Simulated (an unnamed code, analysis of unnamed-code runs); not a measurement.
# Capture and optical transitions at V_O in MgO (Fm-3m) (+2/+1), part 2 of 2

Aim: the energy curves of two charge states of V_O in MgO (Fm-3m) along the line between their structures, and what follows for transitions and capture. Model: a cell of 54 host atoms with 1 O taken out, both states relaxed beforehand.

unnamed code; plane-wave PAW DFT, PBEsol; two charge states of a defect supercell on the line between their minima, with what follows for optical transitions and capture.

So far. Step 4 (Configuration-coordinate diagram): ΔQ = 1.109 amu½ Å, ΔR = 0.237 Å, so the mode's mass is 21.9 amu. Step 7 (The coupling): The largest couplings of the defect level to single states of the window: c1 (+3.59 eV) 0.29, c2 (+5.15 eV) 1.5e-4, c3 (+5.15 eV) 1.3e-4, c4 (+5.15 eV) 1.1e-4, v5 (-1.94 eV) 2.6e-5.

## 8. Masses of the carriers

A charged centre draws or repels the carrier, by a factor that depends on its mass.

masses/input.yaml

```yaml
crystal:
  lattice:
    - [0.0, 2.1074328457, 2.1074328457]
    - [2.1074328457, 0.0, 2.1074328457]
    - [2.1074328457, 2.1074328457, 0.0]
  atoms:
    - { symbol: Mg, position: [0.0, 0.0, 0.0] }
    - { symbol: O, position: [0.5, 0.5, 0.5] }
basis:
  ecutwfc: 420
  xc_grid: 2
hamiltonian:
  xc: pbesol
  pseudopotentials: { kind: paw, paw: { folder: soft_1 }, xc_functional: pbe }
kpoints:
  mp_grid: { grid: [11, 11, 11] }
scf:
  occupations: { method: fixed }
  n_extra_bands: 6
  self_checks: high
output:
  eigenstates:
    kpoints:
      - [0.0, 0.0, 0.0]
      - [0.0, 0.01006225, 0.01006225]
      - [0.0, -0.01006225, -0.01006225]
      - [0.01006225, 0.0, 0.01006225]
      - [-0.01006225, 0.0, -0.01006225]
      - [0.01006225, 0.01006225, 0.0]
      - [-0.01006225, -0.01006225, 0.0]
      - [0.0, 0.0, 0.0]
      - [0.0, 0.01006225, 0.01006225]
      - [0.0, -0.01006225, -0.01006225]
      - [0.01006225, 0.0, 0.01006225]
      - [-0.01006225, 0.0, -0.01006225]
      - [0.01006225, 0.01006225, 0.0]
      - [-0.01006225, -0.01006225, 0.0]
checkpoint:
  read: "../edges.run"
```

Launch:

```
$ dft run input.yaml --threads 4 --pin off --max-ram 11304MiB --backend cpu --events-out ev --progress --plain --runs-dir out
```

The job ended after 0.41 s (4 threads of Arm Neoverse V1, shared host; peak memory 0.24 GiB; 1 s of CPU time).

Second differences of the edge levels at 0.03 Å⁻¹, averaged as inverse masses over directions and degenerate bands, give 0.34 mₑ for electrons and 0.84 mₑ for holes (no spin–orbit coupling). They enter the Sommerfeld factor and the thermal velocity alone.

## 9. Capture of an electron, charge +2 to +1

The curves, the energy released (gap less level) and the coupling give the rate of capture by emission of many phonons. The lines are broadened by 0.8 of the final state's quantum from a parabola through all points (the command fits its own curves, starred points included); the degeneracy counts equivalent final structures from the two point groups.

cc2.electron.yaml

```yaml
curves:
  runs:
    initial: [cc2.qp2.lm0.5.run, cc2.qp2.lm0.25.run, cc2.qp2.l0.run, cc2.qp2.l0.25.run, cc2.qp2.l0.5.run, cc2.qp2.l0.75.run, cc2.qp2.l1.run, cc2.qp2.l1.25.run, cc2.qp2.l1.5.run]
    final: [cc2.qp1_M1.lm0.5.run, cc2.qp1_M1.lm0.25.run, cc2.qp1_M1.l0.run, cc2.qp1_M1.l0.25.run, cc2.qp1_M1.l0.5.run, cc2.qp1_M1.l0.75.run, cc2.qp1_M1.l1.run, cc2.qp1_M1.l1.25.run, cc2.qp1_M1.l1.5.run]
energy_released: "3.156 eV"
coupling: 0.287
coupling_at: final
degeneracy: 1
carrier:
  effective_mass: 0.342
  charge_ratio: -2
  epsilon: 10.37
temperatures: [77, 300, 350, 400, 500, 600]
broadening: "46.1 meV"
```

Launch:

```
$ dft capture-carriers cc2.electron.yaml
```

Wall time 0.41 s (4 threads).

The same call with one choice changed, at 300 K:

| change | C (cm³/s) | ratio to the first |
| --- | --- | --- |
| none | 1.58e-28 | 1 |
| a broadening of 0.1 phonon quanta (wrong on purpose) | 1.38e-28 | 0.87 |
| 3.356 eV released, off the level's value on purpose (wrong on purpose) | < 1.51e-29 | - |
| the coupling taken at the initial minimum (wrong on purpose) | 8.76e-29 | 0.55 |

With curves fitted to degree 4 the command refused:

```text
Error: invalid value for `curves`: the final curve: the fitted polynomial of degree 4 falls without bound. Take an even degree from 2, another one if this is even, or add points further out
```

## 10. Capture of a hole, charge +1 to +2

The curves, the energy released (the level) and the coupling give the rate of capture by emission of many phonons. The lines are broadened by 0.8 of the final state's quantum from a parabola through all points (the command fits its own curves, starred points included); the degeneracy counts equivalent final structures from the two point groups.

cc2.hole.yaml

```yaml
curves:
  runs:
    initial: [cc2.qp1_M1.lm0.5.run, cc2.qp1_M1.lm0.25.run, cc2.qp1_M1.l0.run, cc2.qp1_M1.l0.25.run, cc2.qp1_M1.l0.5.run, cc2.qp1_M1.l0.75.run, cc2.qp1_M1.l1.run, cc2.qp1_M1.l1.25.run, cc2.qp1_M1.l1.5.run]
    final: [cc2.qp2.lm0.5.run, cc2.qp2.lm0.25.run, cc2.qp2.l0.run, cc2.qp2.l0.25.run, cc2.qp2.l0.5.run, cc2.qp2.l0.75.run, cc2.qp2.l1.run, cc2.qp2.l1.25.run, cc2.qp2.l1.5.run]
energy_released: "1.465 eV"
coupling: 1.64e-05
coupling_at: initial
degeneracy: 1
carrier:
  effective_mass: 0.84
  charge_ratio: 1
  epsilon: 10.37
temperatures: [77, 300, 350, 400, 600, 700]
broadening: "47.3 meV"
```

Launch:

```
$ dft capture-carriers cc2.hole.yaml
```

Elapsed: 0.4 s, on 4 threads.

With curves fitted to degree 4 the command refused:

```text
Error: invalid value for `curves`: the initial curve: the fitted polynomial of degree 4 falls without bound. Take an even degree from 2, another one if this is even, or add points further out
```

## 11. What came out

```
level (plus 2/plus 1) above the valence top : 1.47 eV
ΔQ                                          : 1.11 amu½ Å
relaxation energy of charge plus 2          : 0.52 eV
relaxation energy of charge plus 1          : 0.49 eV
effective phonon of charge plus 1           : 58 meV
Huang–Rhys factor of charge plus 1          : 8.6
vertical level, plus 2 to plus 1            : 1.96 eV above the valence top
vertical level, plus 1 to plus 2            : 0.07 eV below the valence top
coupling to the filled band states v2 v3 v4 : 1.6e-5 eV amu⁻½ Å⁻¹
coupling to the empty band states c1        : 0.29 eV amu⁻½ Å⁻¹
```

What this shows: A change of charge +2/+1 moves the atoms by ΔQ = 1.11 amu½ Å and the cell's lattice takes up 0.52 eV (charge +2) and 0.49 eV (charge +1). From the lower to the upper state's minimum the largest moves are about 0.08 Å, by 6 Mg atoms, 2.2 Å from the defect's centre. From the cell's curves alone, an electron falling from the conduction bottom emits at 2.66 eV, and lifting it back takes 3.67 eV. For +2 to +1, the corrected one-particle levels (1.20 and 2.97 eV) miss the vertical level from total energies (1.96 eV) by up to 1.01 eV; PBEsol's curvature in the occupation and the error of the finite-size corrections both go into that miss. The vertical level for +1 to +2 falls under the valence top, so at that structure the hole would leave the defect for the band. At the zone centre alone the level lies at 0.96 eV, against 1.47 eV on the finer mesh; the vertical levels belong to the first, so they are off by about as much. Capture of an electron releases 3.16 eV, and the run prints C = 1.6e-28 cm³/s at 300 K. It leaves out the ions beyond the cell, which in this polar host take up energy too and can raise a small rate by many orders of magnitude, so no verdict rests on it. Along this line the defect level barely couples to the filled band states taken, so the printed hole coefficient (9.8e-22 cm³/s at 300 K) isn't taken as a result: other states of the band, or modes off this line, can couple more. The band states that the cell holds at the zone centre lie 0.52 eV farther apart than the gap, either because an edge doesn't fold onto this point or because the defect and the small cell push them apart; a coupling or rate may be that of a state off the edge. One coordinate stands for all modes. Where the curves cross high up or not at all, a rate falls steeply with the energy released, so the functional's gap error can move it by orders of magnitude. Ions beyond the cell can't answer the change of charge, so relaxation energies and S on the line, which come from uncorrected cell energies, are too small in ionic hosts, in small cells by a factor that can pass two. The runs told in this session's steps took 4.5 min of wall time together, on 4 threads. What this leaves open: sampling at the zone centre alone can move energies of charged and open-shell states by tenths of an eV or more in cells of this size; the images are only 8.9 Å apart; PBEsol makes the gap too small and tends to spread out bound carriers.

[Logs are printed without paths, hosts, clocks, repeated set-up lines and the standing remarks that a program may print on its own settings, such as how far it seeks lower states.]

[Hosts, paths, dates, database ids (printed as entryN), source tags and the programs' standing remarks are cut or masked in the printed files.]

[For some hosts the program warned that the k-mesh of the response run may be too coarse for force constants and the static dielectric constant; such warnings are not shown here.]
